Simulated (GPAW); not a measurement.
ZnSe (Stilleite), treated twice.

Symmetry: F-43m, No. 216, cubic system. Conventional cell: a = 5.668 Å, b = 5.668 Å, c = 5.668 Å, α = 90.00°, β = 90.00°, γ = 90.00°. Nearest to Zn lie 4 Se at 2.45 Å. Nearest to Se lie 4 Zn at 2.45 Å. Farther neighbours and most contacts between anions are not listed.

```xyz
2
Lattice="0.0000 2.8338 2.8338 2.8338 0.0000 2.8338 2.8338 2.8338 0.0000" Properties=species:S:1:pos:R:3 pbc="T T T"
Zn    0.0000    0.0000    0.0000
Se    1.4169    1.4169    1.4169
```

The cell and positions come from the Crystallography Open Database and are kept as given unless a step says otherwise.

The first (GPAW, G0W0 on LDA, PAW, 4×4×4 mesh, 144 bands, screening to 125 eV, Godby-Needs plasmon pole) moved the gap on the mesh from 1.04 eV to 2.33 eV.

Q: What gap does the second give (GPAW, G0W0 on LDA, PAW, 4×4×4 mesh, 144 bands, screening to 125 eV, full frequency, Hilbert transform)?

2.32 eV, that is −0.01 eV from the first. These two treatments agree here; that need not hold for other pole counts or grids.

These stock PAW sets were not made for GW; the filled d or f shell of Se lies in the frozen core, which bears on start and correction.

In the G0W0 run levels were corrected at 1 k point alone, so a gap called «on the mesh» is the least over those, and an edge elsewhere would be missed.

Measured cost of this study's runs, whether or not they are used above (GPAW, LDA, ZnSe, 2 atoms, k-mesh 4×4×4, cutoff 600 eV), all on 4 MPI ranks of Arm Neoverse V1, shared host:

| run | bands | screening cutoff | frequencies | wall time |
| --- | --- | --- | --- | --- |
| states at fixed density | 154 | – | – | 12 s |
| G0W0 | 144 | 125 eV | plasmon pole | 30 s |
| G0W0 | 144 | 125 eV | full frequency | 59 s |

Each time is that of one step. Some steps read the files of earlier runs, which need not all be listed here.

[Paths, hosts, dates, memory and timing lines, banners, echoed tables and standing remarks are left out of the program output.]

[Logs are printed without paths, hosts, clocks, repeated set-up lines and the standing remarks that a program may print on its own settings, such as how far it seeks lower states.]

[Runs of the session that timed out or met a known fault of the program may be left out.]

[Hosts, paths, dates, database ids (printed as entryN), source tags and the programs' standing remarks are cut or masked in the printed files.]
